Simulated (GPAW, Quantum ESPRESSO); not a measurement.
# Near-edge structure at the O K edge of RbHO (Cmc2_1), part 2 of 6

Aim: the O K edge of RbHO (Cmc2_1) by two routes, a Lanczos recursion (XSpectra) and a sum over empty bands (GPAW), to see which features are robust.

Quantum ESPRESSO 7.5 and GPAW 26.7.0; core-hole supercells, plane-wave PAW LDA.

So far. Step 2 (Ground state of the crystal (Quantum ESPRESSO)): The mesh shows a gap of 3.41 eV, so the hole is first treated in a charged cell, without the excited electron. Step 3 (Spectrum without a core hole, O atom 3 (Quantum …): Main maxima below 24 eV (height): 2.7 eV (1.07), 6.1 eV (1.78), 8.2 eV (1.64), 13.0 eV (0.83), 15.9 eV (0.89) and 21.4 eV (0.86). A K edge sees empty p states on the absorber.

## (6) The atom with a core hole (Quantum ESPRESSO)

Level of this step: all-electron atom with a core hole and its PAW potential, LDA, scalar-relativistic (Quantum ESPRESSO).

The frozen core must hold the hole, so the absorber gets a data set of its own.

File O.lda-n-kjpaw-1sch.ld1.in:

```
&input
   title='O', zed=8., rel=1, iswitch=3, dft='PZ',
   config='1s1 2s2 2p5'
/
&inputp
   file_pseudopw='O.lda-n-kjpaw-1sch.UPF', author='',
   lpaw=.true.,
   pseudotype=3,
   lloc=-1,
   rcloc=1.1,
   which_augfun='PSQ',
   rmatch_augfun_nc=.true.,
   nlcc=.true.,
   new_core_ps=.true.,
   rcore=0.7,
   tm=.true.,
   zval=7,
   lgipaw_reconstruction=.true., use_paw_as_gipaw=.true.
/
4
2S  1  0  2.00  0.00  1.00  1.30  0.0
2S  1  0  0.00  1.00  1.00  1.30  0.0
2P  2  1  5.00  0.00  0.90  1.35  0.0
2P  2  1  0.00  0.05  0.90  1.35  0.0
```

The run is started by

```console
$ ld1.x < O.lda-n-kjpaw-1sch.ld1.in > O.lda-n-kjpaw-1sch.ld1.out
```

The program printed:

```text
     [... banner and references ...]
PAW data will be used for GIPAW calculation
     --------------------------- All-electron run ----------------------------

     O
     scalar relativistic calculation

     atomic number is  8.00
     dft =PZ   lsd =0 sic =0 latt =0  beta=0.20 tr2=1.0E-14
     Exchange-correlation= PZ
                           (   1   1   0   0   0   0   0)
     mesh =1095 r(mesh) =  99.04343 a.u. xmin = -7.00 dx = 0.01250
     1 Ry =  13.60569312 eV, c = 137.03599908

     n l     nl                  e(Ry)          e(Ha)          e(eV)
     1 0     1S 1( 1.00)       -41.9355       -20.9678      -570.5619
     2 0     2S 1( 2.00)        -1.9275        -0.9637       -26.2246
     2 1     2P 1( 5.00)        -0.8665        -0.4332       -11.7888

     final scf error:  4.0E-15 reached in  24 iterations

     Etot =    -110.050736 Ry,     -55.025368 Ha,   -1497.316544 eV

     Ekin =     109.503055 Ry,      54.751527 Ha,    1489.864957 eV
     Encl =    -270.735536 Ry,    -135.367768 Ha,   -3683.544616 eV
     Eh   =      63.959833 Ry,      31.979916 Ha,     870.217855 eV
     Exc  =     -12.778088 Ry,      -6.389044 Ha,    -173.854739 eV

     normalization and overlap integrals

     s(1S/1S) =  1.000000  <r> =   0.1934  <r2> =    0.0503  r(max) =   0.1266
     s(1S/2S) = -0.000240
     s(2S/2S) =  1.000000  <r> =   1.0741  <r2> =    1.4086  r(max) =   0.8151
     s(2P/2P) =  1.000000  <r> =   1.0981  <r2> =    1.6070  r(max) =   0.7104

     ------------------------ End of All-electron run ------------------------

     --------------------- Generating PAW atomic setup --------------------

      Generating local potential from pseudized AE potential:
      Matching radius rcloc =   1.1000

[...]
(   1   1   0   0   0   0   0)
     mesh =1095 r(mesh) =  99.04343 a.u. xmin = -7.00 dx = 0.01250
     1 Ry =  13.60569312 eV, c = 137.03599908

     n l     nl                  e(Ry)          e(Ha)          e(eV)
[...]
final scf error:  4.0E-15 reached in  24 iterations

     Etot =    -110.050736 Ry,     -55.025368 Ha,   -1497.316544 eV

     Ekin =     109.503055 Ry,      54.751527 Ha,    1489.864957 eV
     Encl =    -270.735536 Ry,    -135.367768 Ha,   -3683.544616 eV
     Eh   =      63.959833 Ry,      31.979916 Ha,     870.217855 eV
     Exc  =     -12.778088 Ry,      -6.389044 Ha,    -173.854739 eV

     normalization and overlap integrals

     s(1S/1S) =  1.000000  <r> =   0.1934  <r2> =    0.0503  r(max) =   0.1266
     s(1S/2S) = -0.000240
     s(2S/2S) =  1.000000  <r> =   1.0741  <r2> =    1.4086  r(max) =   0.8151
     s(2P/2P) =  1.000000  <r> =   1.0981  <r2> =    1.6070  r(max) =   0.7104

     ------------------------ End of All-electron run ------------------------

     ---------------------- Testing the pseudopotential ----------------------

     O
     scalar relativistic calculation

     atomic number is  8.00   valence charge is  7.00
     dft = SLA  PZ   NOGX NOGC   lsd =0 sic =0 latt =0  beta=0.20 tr2=1.0E-14
     mesh =1095 r(mesh) =  99.04343 xmin = -7.00 dx = 0.01250

     n l     nl             e AE (Ry)        e PS (Ry)    De AE-PS (Ry)
     1 0     2S   1( 2.00)       -1.92747       -1.92748        0.00000
     2 1     2P   1( 5.00)       -0.86646       -0.86647        0.00001

     eps = 5.7E-18  iter =  4

     Etot =    -110.050736 Ry,     -55.025368 Ha,   -1497.316544 eV
     Etotps =   -50.907907 Ry,     -25.453954 Ha,    -692.637362 eV

     Ekin =      48.297585 Ry,      24.148792 Ha,     657.122117 eV
     Encl =    -128.150435 Ry,     -64.075217 Ha,   -1743.575486 eV
     Ehrt =      41.723026 Ry,      20.861513 Ha,     567.670689 eV
     Ecxc =     -12.778083 Ry,      -6.389042 Ha,    -173.854681 eV
     (Ecc =      -0.066544 Ry,      -0.033272 Ha,      -0.905381 eV)

     ---------------------- End of pseudopotential test ----------------------
```

The job ended after 0.61 s (1 MPI rank of Arm Neoverse V2, shared host; peak memory 0.12 GiB).

Removing the core electron and adding it to the valence shell costs the free atom 530.6 eV.

## (7) Supercell with FCH, O atom 3 (Quantum ESPRESSO)

The holes are 5.8 Å apart. The excited electron is left out and a uniform background balances the charge.

File scf.in:

```
&control
   calculation='scf', prefix='x', pseudo_dir='../pp', outdir='tmp', tprnfor=.true.
/
&system
   ibrav=0, nat=12, ntyp=4, nbnd=36
   ecutwfc=50, ecutrho=360
   occupations='fixed'
   tot_charge=1
/
&electrons
   conv_thr=1.2e-07, electron_maxstep=120
   mixing_beta=0.5
/
ATOMIC_SPECIES
Rb 1.0 Rb.lda-spn-kjpaw.UPF
O0 1.0 O.lda-n-kjpaw-1sch.UPF
O 1.0 O.lda-n-kjpaw.UPF
H 1.0 H.lda-n-kjpaw.UPF
CELL_PARAMETERS angstrom
  2.05889630 -5.39404481 0.00000000
  4.11779260 0.00000000 4.20268733
  -4.11779260 0.00000000 4.20268733
ATOMIC_POSITIONS crystal
Rb   0.72357984 0.69963499 0.06142491
Rb   0.72357984 0.19963499 0.56142491
Rb   0.27642016 0.31142491 0.94963499
Rb   0.27642016 0.81142491 0.44963499
O0   0.19641820 0.81966538 0.91787447
O    0.19641820 0.31966538 0.41787448
O    0.80358180 0.16787447 0.06966538
O    0.80358180 0.66787447 0.56966538
H    0.06449670 0.93227196 0.96452030
H    0.06449670 0.43227196 0.46452031
H    0.93550330 0.21452030 0.18227196
H    0.93550330 0.71452030 0.68227196
K_POINTS automatic
4 3 3 0 0 0
```

The run is started by

```console
$ OMP_NUM_THREADS=1 mpirun --oversubscribe --bind-to none -np 4 pw.x -nk 4 -in scf.in > scf.out
```

The program printed:

```text
     [... banner and references ...]
[banner, memory and clock lines left out]
G-vector sticks info

     bravais-lattice index     =            0
     lattice parameter (alat)  =      10.9106  a.u.
     unit-cell volume          =    1259.8902 (a.u.)^3
     number of atoms/cell      =           12
     number of atomic types    =            4
     number of electrons       =        64.00
     number of Kohn-Sham states=           36
     kinetic-energy cutoff     =      50.0000  Ry
     charge density cutoff     =     360.0000  Ry
     scf convergence threshold =      1.2E-07
     mixing beta               =       0.5000
     number of iterations used =            8  plain     mixing
     Exchange-correlation= SLA  PZ   NOGX NOGC
                           (   1   1   0   0   0   0   0)

     celldm(1)=  10.910575  celldm(2)=   0.000000  celldm(3)=   0.000000
     celldm(4)=   0.000000  celldm(5)=   0.000000  celldm(6)=   0.000000

     crystal axes: (cart. coord. in units of alat)
               a(1) = (   0.356604  -0.934256   0.000000 )
               a(2) = (   0.713207   0.000000   0.727911 )
               a(3) = (  -0.713207   0.000000   0.727911 )

     reciprocal axes: (cart. coord. in units 2 pi/alat)
               b(1) = (  0.000000 -1.070371  0.000000 )
               b(2) = (  0.701059  0.267593  0.686897 )
               b(3) = ( -0.701059 -0.267593  0.686897 )

     PseudoPot. #1 for Rb:     Pseudo is Projector augmented-wave + core cor, Zval =  9.0

     ../pp/O.lda-n-kjpaw-1sch.UPF
     Pseudo is Projector augmented-wave + core cor, Zval =  7.0
     Shape of augmentation charge: PSQ
     Using radial grid of 1095 points,  4 beta functions with:
                l(1) =   0
[...]
Davidson diagonalization with overlap
     ethr =  3.86E-10,  avg # of iterations =  2.8

     total energy              =   -1109.86070287 Ry
     estimated scf accuracy    <       0.00000021 Ry

     iteration # 14     ecut=    50.00 Ry     beta= 0.50
     Davidson diagonalization with overlap
     ethr =  3.29E-10,  avg # of iterations =  4.6

     End of self-consistent calculation

          k = 0.0000 0.0000 0.0000 (  7543 PWs)   bands (ev):

   -21.2676 -21.1501 -21.0957 -20.5549 -18.7093 -12.6749 -12.5418 -12.0110
    -6.4460  -5.9669  -5.8712  -5.4949  -5.4564  -5.3814  -5.2553  -5.1307
    -5.0289  -4.7827  -4.6874  -4.5931  -4.5486  -2.5084  -2.3107   0.0562
     0.2473   0.5525   3.0323   3.5227   3.6577   3.6991   3.9063   4.0292
     6.8749   8.9957   9.5198   9.7075

     [... bands of 18 further k-points ...]

     highest occupied, lowest unoccupied level (ev):     4.0292    6.8749

!    total energy              =   -1109.86070294 Ry
     total all-electron energy =    -24386.334611 Ry
     estimated scf accuracy    <       0.00000004 Ry

     The total energy is the sum of the following terms:
     one-electron contribution =    -100.42566582 Ry
     hartree contribution      =      82.49278785 Ry
     xc contribution           =    -110.81185444 Ry
     ewald contribution        =    -251.27898844 Ry
     one-center paw contrib.   =    -729.83698210 Ry

     convergence has been achieved in  14 iterations

     Forces acting on atoms (cartesian axes, Ry/au):

     atom    1 type  1   force =    -0.00979944   -0.00515148    0.00164309
     atom    2 type  1   force =     0.00853675    0.01071556    0.00092120
     atom    3 type  1   force =     0.00040541   -0.00495620    0.00054983
[...]
atom   11 type  4   force =    -0.00143896   -0.02544116    0.03265132
     atom   12 type  4   force =     0.00152945    0.00315621   -0.00481894

     Total force =     0.113502     Total SCF correction =     0.000237

     XML data file, charge density, pseudopotentials, collected wavefunctions
```

Run time: 44 s. Hardware: 4 MPI ranks; peak memory 0.27 GiB; 2.9 min of CPU time.

Energy with the hole: -331792.985 eV, cores included.

[end of part 2 of 6]

[Banner, clock and machine lines of the logs are left out without a mark of their own.]

[Logs are printed without paths, hosts, clocks, repeated set-up lines and the standing remarks that a program may print on its own settings, such as how far it seeks lower states.]

[Hosts, paths, dates, database ids (printed as entryN), source tags and the programs' standing remarks are cut or masked in the printed files.]

[Lists of maxima count a maximum above −3 eV only where it reaches 4 % of the highest in the window and stands out from its surroundings by 2 % of it (1.5 % where it reaches 55 %); shoulders and weaker maxima are passed over, and of the rest the first, up to two pre-edge ones and the few strongest are named.]
